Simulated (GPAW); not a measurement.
# Core-hole calculation of the Na K edge in NaHF2 (R-3m), part 3 of 3

Aim: the near-edge shape at the Na K edge of NaHF2 (R-3m), and what the core hole does to it.

GPAW 26.7.0; X-ray absorption from dipole matrix elements to empty bands, plane-wave PAW LDA.

So far. Step 6 (Excitation energy, Na atom 1): The total-energy difference is 1077.33 eV. With the free-atom term of -11.92 eV for this edge, the photon energy is 1065.40 eV. Step 7 (Spectrum with HCH, Na atom 1): Against the first run the r.m.s. difference is 37 %. Another feature, at 12.0 eV (2.67), becomes the highest below 16 eV; the one at 4.7 eV (2.00) is now at 5.1 eV (1.13).

**8. Cell without a hole, the energy reference**

Level of this step: plane-wave PAW DFT, LDA, self-consistent field (GPAW).

The cell and mesh change for the next run, so it gets a reference energy of its own.

scf.py

```python
import numpy as np
from ase import Atoms
from ase.parallel import parprint, paropen
from gpaw import GPAW, PW, FermiDirac, Mixer, MixerDif, setup_paths
from gpaw.test import gen
setup_paths.insert(0, '.')
gen('Na', name='nch1s', xcname='LDA', corehole=(1, 0, 0), write_xml=True)
from gpaw.mpi import world
world.barrier()

atoms = Atoms('NaF2H',
    cell=[[-3.474, 0, 0],
     [1.737, -3.00857225, 0],
     [1.737, 1.00285742, 4.58333333]],
    scaled_positions=[[0, 0, 0],
     [0.1648, 0.5824, 0.7472],
     [0.8352, 0.4176, 0.2528],
     [0, 0.5, 0.5]],
    pbc=True)
atoms.calc = calc = GPAW(legacy_gpaw=True, mode=PW(500, force_complex_dtype=True), xc='LDA', setups={0: 'nch1s'},
    kpts={'size': (6, 6, 6), 'gamma': True}, occupations=FermiDirac(0.02),
    charge=0, mixer=Mixer(0.1, 5, 50), maxiter=150,
    convergence={'density': 0.0001, 'eigenstates': 1e-6}, txt='scf.txt')
energy = atoms.get_potential_energy() + calc.get_reference_energy()
ef = calc.get_fermi_level()
out = dict(energy=energy, fermi=ef, forces=atoms.get_forces().tolist())
parprint(f'all-electron energy {energy:.4f} eV, Fermi level {ef:.4f} eV')
ev = np.array([[calc.get_eigenvalues(k, s) for k in range(len(calc.get_ibz_k_points()))] for s in range(calc.get_number_of_spins())])
out['homo'], out['lumo'], out['counts'] = ev[ev < ef].max(), ev[ev > ef].min(), sorted(set((ev < ef).sum((0, 2)).tolist()))
out['filled'] = (ev[:, 0] < ef).sum(1).tolist()
import json
with paropen('out.json', 'w') as f:
    json.dump(out, f)
```

Command:

```
OMP_NUM_THREADS=1 mpirun -n 4 gpaw python scf.py
```

Numbers of over 12 decimals in the logs are rounded to 6 here.

The log of the run:

```text
Input parameters:
  convergence: {density: 0.0001,
                eigenstates: 1e-06}
  kpts: {gamma: True,
         size: (6, 6, 6)}
  maxiter: 150
  mixer: {backend: pulay,
          beta: 0.1,
          method: separate,
          nmaxold: 5,
          weight: 50}
  mode: {ecut: 500.0,
         force_complex_dtype: True,
         name: pw}
  occupations: {fixmagmom: False,
                name: fermi-dirac,
[...]
warnings.warn('Using symmetrized grid: ({},{},{}).\n'.format(*N_c))
<dir> UserWarning: Using symmetrized grid: (27,27,27).

  warnings.warn('Using symmetrized grid: ({},{},{}).\n'.format(*N_c))
<dir> UserWarning: Initial realspace grid (18,18,27) inconsistent with symmetries.
  warnings.warn(
<dir> UserWarning: Using symmetrized grid: (27,27,27).

  warnings.warn('Using symmetrized grid: ({},{},{}).\n'.format(*N_c))
all-electron energy -9827.1998 eV, Fermi level -1.7946 eV
[key lines of the parts left out:]
Converged after 10 iterations.
Dipole moment: (-0.000000, -0.000000, -0.000000) |e|*Ang
Free energy:    -18.444739
Fermi level: -1.79459
```

It took 13 s on 4 MPI ranks of Intel Xeon Platinum 8488C (Sapphire Rapids), shared host; peak memory 0.2 GiB.

**9. Spectrum with FCH, Na atom 1**

A smaller cell brings the holes closer; here they are 3.5 Å apart.

Changed against the first core-hole run: supercell atoms from 16 to 4; the field's mesh follows (3×3×3 to 6×6×6).

xas.py

```python
import numpy as np
from ase import Atoms
from ase.parallel import parprint, paropen
from gpaw import GPAW, PW, FermiDirac, Mixer, MixerDif, setup_paths
from gpaw.test import gen
setup_paths.insert(0, '.')
gen('Na', name='fch1s', xcname='LDA', corehole=(1, 0, 1), write_xml=True)
from gpaw.mpi import world
world.barrier()

atoms = Atoms('NaF2H',
    cell=[[-3.474, 0, 0],
     [1.737, -3.00857225, 0],
     [1.737, 1.00285742, 4.58333333]],
    scaled_positions=[[0, 0, 0],
     [0.1648, 0.5824, 0.7472],
     [0.8352, 0.4176, 0.2528],
     [0, 0.5, 0.5]],
    pbc=True)
atoms.calc = calc = GPAW(legacy_gpaw=True, mode=PW(500, force_complex_dtype=True), xc='LDA', setups={0: 'fch1s'},
    kpts={'size': (6, 6, 6), 'gamma': True}, occupations=FermiDirac(0.02),
    charge=0, mixer=Mixer(0.1, 5, 50), maxiter=150,
    convergence={'density': 0.0001, 'eigenstates': 1e-6}, txt='scf.txt')
energy = atoms.get_potential_energy() + calc.get_reference_energy()
ef = calc.get_fermi_level()
out = dict(energy=energy, fermi=ef, forces=atoms.get_forces().tolist())
parprint(f'all-electron energy {energy:.4f} eV, Fermi level {ef:.4f} eV')
ev = np.array([[calc.get_eigenvalues(k, s) for k in range(len(calc.get_ibz_k_points()))] for s in range(calc.get_number_of_spins())])
out['homo'], out['lumo'], out['counts'] = ev[ev < ef].max(), ev[ev > ef].min(), sorted(set((ev < ef).sum((0, 2)).tolist()))
out['filled'] = (ev[:, 0] < ef).sum(1).tolist()

from ase.units import Ha
from gpaw.xas import dipole_matrix_elements
nb = int(calc.get_number_of_electrons() / 2) + 32
top = nb
nscf = calc.fixed_density(kpts={'size': (8, 8, 8), 'gamma': True},
    convergence={'eigenstates': 1.0}, txt='nscf.txt')
nscf.diagonalize_full_hamiltonian(nbands=nb)
cell = atoms.cell.array
ops = [cell.T @ U.T @ np.linalg.inv(cell.T) for U in nscf.wfs.kd.symmetry.op_scc]
filled = [11]  # bands filled in the ground state, by spin
E = np.arange(-6, 34, 0.1)
fwhm = np.interp(E, [4, 25], [0.9, 3.5])
Y, X, zero, highest = 0, 0, 1e9, 1e9
for spin in range(nscf.get_number_of_spins()):
    wfs = nscf.wfs
    mine = wfs.bd.get_slice()  # this rank's bands
    A = dipole_matrix_elements(wfs.setups[0])
    eps = np.zeros((wfs.kd.nibzkpts, nb))
    d = np.zeros((3, A.shape[1], wfs.kd.nibzkpts, nb), complex)
    for kpt in wfs.kpt_u:
        if kpt.s == spin and 0 in kpt.P_ani:
            eps[kpt.k, mine] = kpt.eps_n * Ha
            d[:, :, kpt.k, mine] = (kpt.weight * wfs.nspins / 2) ** 0.5 * np.inner(A, kpt.P_ani[0])
    world.sum(eps)
    world.sum(d)
    T = np.einsum('amkn,bmkn->abkn', d, d.conj()).real
    T = sum(np.einsum('ai,ijkn,bj->abkn', R, T, R) for R in ops) / len(ops)
    empty = np.ones_like(eps, bool) & (np.arange(nb) >= filled[spin])
    zero, highest = min(zero, eps[empty].min()), min(highest, eps[:, top - 1].min())
    lines = [(eps, T, empty)] if spin == 0 else lines + [(eps, T, empty)]
for eps, T, empty in lines:
    f = np.einsum('aakn->akn', T).reshape(3, -1)
    x = eps.ravel() - zero
    w = np.interp(x, E, fwhm) / 2.35482
    g = np.exp(-0.5 * ((E[:, None] - x) / w) ** 2) / (w * (2 * np.pi) ** 0.5)
    Y = Y + (f * empty.ravel()) @ g.T
    X = X + (f * ~empty.ravel()) @ g.T
out.update(E=E.round(2).tolist(), xas=Y.tolist(), xes=X.tolist(), zero=zero, valid=highest - zero, nk=len(eps), nb=nb)
for i in range(0, len(E), 10):
    parprint(f'{E[i]:7.2f}', *(f'{v:10.3e}' for v in Y[:, i]))
import json
with paropen('out.json', 'w') as f:
    json.dump(out, f)
```

Command:

```
OMP_NUM_THREADS=1 mpirun -n 4 gpaw python xas.py
```

The log of the run:

```text
Input parameters:
  convergence: {density: 0.0001,
                eigenstates: 1e-06}
  kpts: {gamma: True,
         size: (6, 6, 6)}
  maxiter: 150
  mixer: {backend: pulay,
          beta: 0.1,
          method: separate,
          nmaxold: 5,
          weight: 50}
  mode: {ecut: 500.0,
         force_complex_dtype: True,
         name: pw}
  occupations: {fixmagmom: False,
                name: fermi-dirac,
[...]
warnings.warn('Using symmetrized grid: ({},{},{}).\n'.format(*N_c))
<dir> UserWarning: Initial realspace grid (18,18,27) inconsistent with symmetries.
  warnings.warn(
<dir> UserWarning: Using symmetrized grid: (27,27,27).

  warnings.warn('Using symmetrized grid: ({},{},{}).\n'.format(*N_c))
all-electron energy -8754.1371 eV, Fermi level -0.8916 eV
[...]
32.00  5.179e-06  5.179e-06  3.805e-06
  33.00  5.120e-06  5.120e-06  3.810e-06
[key lines of the parts left out:]
Converged after 10 iterations.
Dipole moment: (-0.000000, -0.000000, -0.000000) |e|*Ang
Free energy:    -29.090460
Fermi level: -0.89156
```

Run time: 2.7 min. Hardware: 4 MPI ranks; peak memory 0.39 GiB; 11 min of CPU time.

These settings depart from the first run's and aren't meant as converged.

Against the first run the r.m.s. difference is 40 %. Another feature, at 10.9 eV (2.88), becomes the highest below 16 eV; the one at 4.7 eV is gone.

```csv
E (eV),first run,this run
-2.0,0.00,0.00
-0.5,0.00,0.00
1.0,0.05,0.03
2.5,0.54,0.19
4.0,1.67,0.60
5.5,1.53,1.13
7.0,1.78,1.70
8.5,1.28,1.37
10.0,1.47,2.19
11.5,1.89,2.53
13.0,0.95,1.11
14.5,0.47,0.50
16.0,0.41,0.49
17.5,0.48,0.70
19.0,0.59,0.69
20.5,0.61,0.53
22.0,0.55,0.49
23.5,0.43,0.49
25.0,0.34,0.47
26.5,0.30,0.42
28.0,0.33,0.41
29.5,0.38,0.42
31.0,0.39,0.42
```

**10. With and without the hole**

Both curves are counted from their own zero, so only the shift of weight within the empty states shows.

```csv
E (eV),no hole,FCH
-2.0,0.00,0.00
-1.0,0.00,0.00
0.0,0.00,0.01
1.0,0.06,0.05
2.0,0.17,0.16
3.0,0.25,0.86
4.0,0.49,1.67
5.0,0.66,1.88
6.0,0.79,1.56
7.0,1.00,1.78
8.0,1.12,1.48
9.0,0.97,1.13
10.0,0.90,1.47
11.0,1.28,1.88
12.0,2.49,1.71
13.0,2.99,0.95
14.0,1.93,0.55
15.0,1.06,0.44
16.0,0.79,0.41
17.0,0.77,0.44
18.0,0.83,0.52
19.0,0.93,0.59
20.0,1.01,0.61
21.0,1.02,0.60
22.0,0.94,0.55
23.0,0.81,0.47
24.0,0.70,0.39
25.0,0.63,0.34
26.0,0.57,0.31
27.0,0.52,0.30
28.0,0.51,0.33
29.0,0.50,0.36
30.0,0.49,0.39
31.0,0.47,0.39
32.0,0.46,0.39
```

With each curve scaled to its own mean, the area from −2 to 6 eV with the hole is 5.4 against 2.0, and the centre of weight from −1 to 20 eV moves by -2.6 eV: the hole pulls the absorber's empty states down.

**11. Summary of results**

* absorber and edge: Na K, atom 1 of the ground-state input (counted from 1)
* surroundings: 6 F at 2.32 Å (distorted octahedral, site symmetry -3m)
* highest intensity below 16 eV: 4.7 eV above the zero, height 2.00
* photon energy of the zero, with the added terms: 1064.6 eV (raw 1076.5 eV; LDA puts this hole about 6 eV below PBE, itself good to a few eV)

**Reading.** The Na K edge of atom 1, with 6 F at 2.32 Å (distorted octahedral, site symmetry -3m), has its highest intensity of the first 16 eV at 4.7 eV above the zero, near 1069 eV in photon energy (LDA puts this hole about 6 eV below PBE, itself good to a few eV), 2.0 times the mean level of the first 20 eV (Gaussian full width 0.9 eV up to 4 eV, rising linearly to 3.5 eV at 25 eV). With each curve scaled to its own mean, the area from −2 to 6 eV with the hole is 5.4 against 2.0, and the centre of weight from −1 to 20 eV moves by -2.6 eV: the hole pulls the absorber's empty states down. The neutral-cell energy lies +0.8 eV from the charged-cell zero, a gap made of the charged-cell error and of where the added electron settles. Changing the core hole from full to half alters the shape by 37 % r.m.s., so the choice matters here. A cell with holes 3.5 Å apart changes the curve by 40 % r.m.s. (39 % after the best shift). At the Na K edge of atom 1 polarisation matters most near 11.4 eV, where the curves differ by 1.2 on this scale. The holes are only 6.1 Å apart, so the shape is probably not converged with cell size; no larger cell was run here. The mesh is coarse (0.28 Å⁻¹ between points), so small maxima may be mesh ripples. The structure is a published determination, not relaxed.

[Banner, clock and machine lines of the logs are left out without a mark of their own.]

[Logs are printed without paths, hosts, clocks, repeated set-up lines and the standing remarks that a program may print on its own settings, such as how far it seeks lower states.]

[Hosts, paths, dates, database ids (printed as entryN), source tags and the programs' standing remarks are cut or masked in the printed files.]

[Lists of maxima count a maximum above −3 eV only where it reaches 4 % of the highest in the window and stands out from its surroundings by 2 % of it (1.5 % where it reaches 55 %); shoulders and weaker maxima are passed over, and of the rest the first, up to two pre-edge ones and the few strongest are named.]
